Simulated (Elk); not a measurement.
## BaFeO3: moments or none

Wanted: the moments of BaFeO3 and the energy gained by spin polarisation.

Calculated with Elk 11.2.3 (patched build); PBE with U = 4.50 eV on Fe d; all-electron APW+lo, Dirac cores, scalar-relativistic bands.

The database entry behind the starting cell differs from later determinations by our own check (an axis about 1.3 % long against later determinations), so it need not match the best structure at ambient conditions.

## (1) The starting structure

It takes space group Pm-3m (No. 221, cubic). The conventional cell has a = 4.020 Å, b = 4.020 Å, c = 4.020 Å, α = 90.00°, β = 90.00°, γ = 90.00°. Nearest to Ba lie 12 O at 2.84 Å. Nearest to Fe lie 6 O at 2.01 Å. O has 2 Fe at 2.01 Å and 4 Ba at 2.84 Å nearest. Farther neighbours and most contacts between anions are not listed.

## (2) Run 1 (ferro +)

Parallel moments need no larger cell; this start tests for a ferromagnetic state only. A Hubbard term is added for the open shell, at a value in common use.

The last three numbers of an atom's line are a seed field in its sphere. It points against the wanted moment and shrinks by the factor reducebf each loop.

elk.in

```
tasks
  0
  33
  73

xctype
  20

rgkmax
  7.0

nempty
  12

swidth
  0.003675

reducebf
  0.6

epsengy
  1e-05

maxscl
  100

lmaxi
  3

spinpol
  .true.

sppath
  './'

avec
  7.59669902100 0.00000000000 0.00000000000
  0.00000000000 7.59669902100 0.00000000000
  0.00000000000 0.00000000000 7.59669902100

atoms
  3
  'Ba.in'
  1
  0.0000000000 0.0000000000 0.0000000000   0.000000 0.000000 0.000000
  'Fe.in'
  1
  0.5000000000 0.5000000000 0.5000000000   0.000000 0.000000 -0.400000
  'O.in'
  3
  0.5000000000 0.5000000000 0.0000000000   0.000000 0.000000 0.000000
  0.0000000000 0.5000000000 0.5000000000   0.000000 0.000000 0.000000
  0.5000000000 0.0000000000 0.5000000000   0.000000 0.000000 0.000000

ngridk
  8 8 8

dft+u
  1 1
  2 2 0.165372 0.000000

plot3d
  0 0 0
  1 0 0
  0 1 0
  0 0 1
  21 21 21
```

Run with:

```
$ OMP_NUM_THREADS=2 elk
```

Numbers of over 12 decimals in the logs are rounded to 6 here.

What it wrote:

```text
Warning(gndstate): forces or DFT+U at lmaxo under 8 : 6
  [figures from our tests cut]: type lmaxo 8 and lmaxapw 10

--- INFO.OUT ---
┌─────────────────────────┐
│ Elk code version 11.2.3 │
└─────────────────────────┘

All units are atomic (Hartree, Bohr, etc.)

┌─────────────────────────────────────────────────┐
│ Ground-state run starting from atomic densities │
└─────────────────────────────────────────────────┘

Lattice vectors :
   7.596699021       0.000000000       0.000000000
   0.000000000       7.596699021       0.000000000
   0.000000000       0.000000000       7.596699021

Reciprocal lattice vectors :
  0.8270941484       0.000000000       0.000000000
   0.000000000      0.8270941484       0.000000000
   0.000000000       0.000000000      0.8270941484

Unit cell volume      :    438.4042548
Brillouin zone volume :   0.5658024774

Muffin-tin inner radius fraction :   0.1000000000E-01

Nuclei treated as point charges

Species : 1 (Ba)
 parameters loaded from : Ba.in
 name : barium
 nuclear charge    :   -56.00000000
 electronic charge :    56.00000000
 atomic mass :    250331.8071
 muffin-tin radius :    2.800000000
 number of radial points in muffin-tin :   1393
 inner part over the whole radius :   0.9950032293E-02
 number on inner part of muffin-tin    :    996
 approximate nuclear radius :   0.9171481901E-04
 number of mesh points to nuclear radius :    504
 atomic positions (lattice), magnetic fields (Cartesian) :
  1 :   0.00000000  0.00000000  0.00000000    0.00000000  0.00000000  0.00000000

Species : 2 (Fe)
 parameters loaded from : Fe.in
 name : iron
 nuclear charge    :   -26.00000000
 electronic charge :    26.00000000
 atomic mass :    101799.2075
 muffin-tin radius :    2.141914006
 number of radial points in muffin-tin :    993
 inner part over the whole radius :   0.9919286542E-02
 number on inner part of muffin-tin    :    698
 approximate nuclear radius :   0.7160107270E-04
 number of mesh points to nuclear radius :    334
 atomic positions (lattice), magnetic fields (Cartesian) :
  1 :   0.50000000  0.50000000  0.50000000    0.00000000  0.00000000 -0.40000000

Species : 3 (O)
 parameters loaded from : O.in
 name : oxygen
 nuclear charge    :   -8.000000000
 electronic charge :    8.000000000
 atomic mass :    29165.12205
 muffin-tin radius :    1.606435505
 number of radial points in muffin-tin :    593
 inner part over the whole radius :   0.9821042156E-02
 number on inner part of muffin-tin    :    406
 approximate nuclear radius :   0.5115538663E-04
 number of mesh points to nuclear radius :    174
 atomic positions (lattice), magnetic fields (Cartesian) :
  1 :   0.50000000  0.50000000  0.00000000    0.00000000  0.00000000  0.00000000
  2 :   0.00000000  0.50000000  0.50000000    0.00000000  0.00000000  0.00000000
  3 :   0.50000000  0.00000000  0.50000000    0.00000000  0.00000000  0.00000000

Total number of atoms per unit cell :    5
Total muffin-tin volume :    185.2095994
 ratio of muffin-tin to unit cell volume :   0.4224630518

Spin treatment :
 spin-polarised
 global magnetic field (Cartesian) :    0.000000000       0.000000000       0.000000000
 collinear magnetisation in z-direction

Number of Bravais lattice symmetries :   48
Number of crystal symmetries         :   48
Crystal has inversion symmetry
Real symmetric eigensolver will be used

k-point grid :      8     8     8
k-point offset :    0.000000000       0.000000000       0.000000000
k-point set is reduced with full crystal symmetry group
Total number of k-points :       35

Muffin-tin radius times maximum |G+k| :    7.000000000
 using average radius
Maximum |G+k| for APW functions       :    3.585617181
Maximum (1/2)|G+k|²                   :    6.428325284
Maximum |G| for potential and density :    12.00000000
Constant for pseudocharge density :    8
 order of it for each species :   15  15  15
 order of it for pair densities of each species (exact exchange by exxq0 0: 15) :   15  12   5
Radial integration step length :    1

G-vector grid sizes :     30    30    30
Number of G-vectors :    12893

Maximum angular momentum used for
 APW functions            :    8
 outer part of muffin-tin :    6
 inner part of muffin-tin :    3

Total nuclear charge    :   -106.0000000
Total core charge       :    52.00000000
Total valence charge    :    54.00000000
Total excess charge     :    0.000000000
Total electronic charge :    106.0000000

Effective Wigner radius, rₛ :   0.9957724243

Number of empty states         :     60
Total number of valence states :    176
Total number of core states    :     52

Third-order local-orbitals added for an l without core states : T
Total number of local-orbitals :     65

Exchange-correlation functional :     20     0     0
 Perdew-Burke-Ernzerhof, Phys. Rev. Lett. 77, 3865 (1996)
 gradient requirement :    1
 generalised gradient approximation (GGA)

DFT+U calculation
 fully localised limit (FLL)
 see Phys. Rev. B 52, R5467 (1995)
 species : 2 (Fe), l = 2, U =   0.16537200, J =   0.00000000

Smearing type :    3
 Fermi-Dirac
Smearing width :   0.3675000000E-02
Effective electronic temperature (K) :    1160.473216

Mixing type :    3
 Broyden mixing, J. Phys. A: Math. Gen. 17, L317 (1984)

Kohn-Sham potential initialised from atomic data

┌──────────────────────────────┐
│ Self-consistent loop started │
└──────────────────────────────┘

┌─────────────────┐
│ Loop number : 1 │
└─────────────────┘

Energies :
 Fermi                       :     0.144488
 sum of occupied eigenvalues :     -5867.5857962135
 electron kinetic            :      10197.273055438
 core electron kinetic       :      9748.5345414961
 Coulomb                     :     -19556.087594041
 Coulomb potential           :     -15703.196388811
 nuclear-nuclear             :     -1027.0915150280
 electron-nuclear            :     -21375.624064898
 Hartree                     :      2846.6279858853
 Madelung                    :     -11704.489399635
 xc potential                :     -361.47397380722
 xc effective B-field        :    -0.280686
 external B-field            :      0.000000
 exchange                    :     -274.71311709198
 correlation                 :     -5.050374
 DFT+U                       :     0.273693
 electron entropic           :    -0.11104204827008E-02
 total energy                :     -9638.3054471637
 (external B-field energy excluded from total)

Density of states at Fermi energy :    22.90981731
 (states/Hartree/unit cell)

Estimated indirect band gap :   0.4988254094E-02
 from k-point 4 to k-point 5
Estimated direct band gap   :   0.8423235833E-02
 at k-point 4

Charges :
 core                        :    52.00000000
[...]
atom 3                    :   0.4994234767E-01
 total in muffin-tins        :    3.733104325
 total moment                :    3.948993833

┌─────────────────┐
│ Loop number : 2 │
└─────────────────┘

Energies :
 Fermi                       :     0.129167
 sum of occupied eigenvalues :     -5867.7903615823
 electron kinetic            :      10194.206995020
 core electron kinetic       :      9746.4733343232
 Coulomb                     :     -19556.567445787
 Coulomb potential           :     -15703.052382251
 nuclear-nuclear             :     -1027.0915150280
 electron-nuclear            :     -21376.721979480
 Hartree                     :      2847.2460487209
 Madelung                    :     -11705.041254662
 xc potential                :     -358.63569859119
 xc effective B-field        :    -0.313687
 external B-field            :      0.000000
 exchange                    :     -274.77706042956
 correlation                 :     -5.048412
 DFT+U                       :     0.284396
 electron entropic           :    -0.79675696249658E-03
 total energy                :     -9641.9023237513
 (external B-field energy excluded from total)

Density of states at Fermi energy :    18.14069606
 (states/Hartree/unit cell)

Estimated indirect band gap :   0.5273752594E-02
 from k-point 4 to k-point 5
Estimated direct band gap   :   0.2770795788E-01
 at k-point 20

Charges :
 core                        :    52.00000000
 valence                     :    54.00000000
 interstitial                :    6.597982738
 muffin-tins (core leakage)
  species : 1 (Ba)
   atom 1                    :    53.61873794     (  0.5188756667E-05)
  species : 2 (Fe)
   atom 1                    :    22.86929706     ( -0.2192825583E-06)
  species : 3 (O)
   atom 1                    :    7.637994088     ( -0.1718993725E-06)
   atom 2                    :    7.637994088     ( -0.1718993725E-06)
   atom 3                    :    7.637994088     ( -0.1718993725E-06)
 total in muffin-tins        :    99.40201726
 total calculated charge     :    105.9995418
 total charge                :    106.0000000
 error                       :   0.4581681277E-03

Moments :
 interstitial                :   0.1842510519
 muffin-tins
  species : 1 (Ba)
   atom 1                    :   0.3915051104E-02
  species : 2 (Fe)
   atom 1                    :    3.781275660
  species : 3 (O)
   atom 1                    :   0.1016811859E-01
   atom 2                    :   0.1016811859E-01
   atom 3                    :   0.1016811859E-01
 total in muffin-tins        :    3.815695067
 total moment                :    3.999946119

RMS change in Kohn-Sham potential (target) :    2.709022659     (  0.1000000000E-05)
Absolute change in total energy (target)   :    3.596876588     (  0.1000000000E-04)

[... loops 3 to 24 left out ...]

┌──────────────────┐
│ Loop number : 25 │
└──────────────────┘

Energies :
 Fermi                       :     0.236952
 sum of occupied eigenvalues :     -5853.9809710127
 electron kinetic            :      10203.376934307
 core electron kinetic       :      9748.0219728243
 Coulomb                     :     -19561.741762940
 Coulomb potential           :     -15692.669353974
 nuclear-nuclear             :     -1027.0915150280
 electron-nuclear            :     -21397.101483936
 Hartree                     :      2862.4512360242
 Madelung                    :     -11715.407085953
 xc potential                :     -364.35929434390
 xc effective B-field        :    -0.329258
 external B-field            :      0.000000
 exchange                    :     -274.88839300347
 correlation                 :     -5.072150
 DFT+U                       :     0.371432
 electron entropic           :    -0.23873894217722E-02
 total energy                :     -9637.9563268906
 (external B-field energy excluded from total)

Density of states at Fermi energy :    52.29071671
 (states/Hartree/unit cell)

Estimated indirect band gap :   0.7425987795E-03
 from k-point 27 to k-point 15
Estimated direct band gap   :   0.2809385078E-02
 at k-point 31

Charges :
 core                        :    52.00000000
 valence                     :    54.00000000
 interstitial                :    6.833045572
 muffin-tins (core leakage)
  species : 1 (Ba)
   atom 1                    :    53.77059911     (  0.5081638058E-05)
  species : 2 (Fe)
   atom 1                    :    24.05515033     ( -0.2192832280E-06)
  species : 3 (O)
   atom 1                    :    7.113734996     ( -0.1693281932E-06)
   atom 2                    :    7.113734996     ( -0.1693281932E-06)
   atom 3                    :    7.113734996     ( -0.1693281932E-06)
 total in muffin-tins        :    99.16695443
 total calculated charge     :    105.9996942
 total charge                :    106.0000000
 error                       :   0.3058299785E-03

Moments :
 interstitial                :   0.1187801986
 muffin-tins
  species : 1 (Ba)
   atom 1                    :   0.7519956184E-02
  species : 2 (Fe)
   atom 1                    :    3.916333232
  species : 3 (O)
   atom 1                    :   0.6280246028E-01
   atom 2                    :   0.6280246028E-01
   atom 3                    :   0.6280246028E-01
 total in muffin-tins        :    4.112260569
 total moment                :    4.231040767

RMS change in Kohn-Sham potential (target) :   0.2254850310E-06 (  0.1000000000E-05)
Absolute change in total energy (target)   :   0.7962862583E-05 (  0.1000000000E-04)

Convergence targets achieved

┌──────────────────┐
│ Loop number : 26 │
└──────────────────┘

Energies :
 Fermi                       :     0.236952
 sum of occupied eigenvalues :     -5853.9809729462
 electron kinetic            :      10203.376936394
 core electron kinetic       :      9748.0219705195
 Coulomb                     :     -19561.741768793
 Coulomb potential           :     -15692.669348327
 nuclear-nuclear             :     -1027.0915150280
 electron-nuclear            :     -21397.101501274
 Hartree                     :      2862.4512475088
 Madelung                    :     -11715.407094629
 xc potential                :     -364.35930285071
 xc effective B-field        :    -0.329258
 external B-field            :      0.000000
 exchange                    :     -274.88839384624
 correlation                 :     -5.072150
 DFT+U                       :     0.371432
 electron entropic           :    -0.23873984709420E-02
 total energy                :     -9637.9563313201
 (external B-field energy excluded from total)

Density of states at Fermi energy :    52.29094312
 (states/Hartree/unit cell)

Estimated indirect band gap :   0.7427662095E-03
 from k-point 27 to k-point 15
Estimated direct band gap   :   0.2809607138E-02
 at k-point 31

Charges :
 core                        :    52.00000000
 valence                     :    54.00000000
 interstitial                :    6.833045428
 muffin-tins (core leakage)
  species : 1 (Ba)
   atom 1                    :    53.77059900     (  0.5081637298E-05)
  species : 2 (Fe)
   atom 1                    :    24.05515094     ( -0.2192829154E-06)
  species : 3 (O)
   atom 1                    :    7.113734877     ( -0.1693276759E-06)
   atom 2                    :    7.113734877     ( -0.1693276759E-06)
   atom 3                    :    7.113734877     ( -0.1693276759E-06)
 total in muffin-tins        :    99.16695457
 total calculated charge     :    105.9996942
 total charge                :    106.0000000
 error                       :   0.3058302323E-03

Moments :
 interstitial                :   0.1187798085
 muffin-tins
  species : 1 (Ba)
   atom 1                    :   0.7519855718E-02
  species : 2 (Fe)
   atom 1                    :    3.916335768
  species : 3 (O)
   atom 1                    :   0.6280307873E-01
   atom 2                    :   0.6280307873E-01
   atom 3                    :   0.6280307873E-01
 total in muffin-tins        :    4.112264860
 total moment                :    4.231044668

┌──────────────────────────────┐
│ Self-consistent loop stopped │
└──────────────────────────────┘

Warning : forces or DFT+U at lmaxo under 8 : 6

Wrote STATE.OUT
```

It took 25 min on 2 threads of Arm Neoverse N1, shared host; peak memory 0.32 GiB.

Spin moment in the muffin-tin sphere by atom:

| atom | spin moment in the muffin-tin sphere (μB) |
| --- | --- |
| Ba1 | 0.01 |
| Fe2 | 3.92 |
| O3 | 0.06 |
| O4 | 0.06 |
| O5 | 0.06 |

This step gave:

```yaml
density_of_states_at_the_fermi_level: 1.922 states/eV/cell
moment_between_the_spheres: 0.1188 μB
magnetization: 4.231 μB
final_state: ferromagnetic
```

After 26 cycles the largest moment stands at 3.92 μB.

(Part 1 of 2 ends here.)

[Logs and program files are shortened in this print: banners, set-up blocks, solver, clock and traceback lines can be left out without a mark of their own.]

[Logs are printed without paths, hosts, clocks, repeated set-up lines and the standing remarks that a program may print on its own settings, such as how far it seeks lower states.]

[Hosts, paths, dates, database ids (printed as entryN), source tags and the programs' standing remarks are cut or masked in the printed files.]

[Where a cell is said to come from a database of computed structures, the database is the Materials Project.]
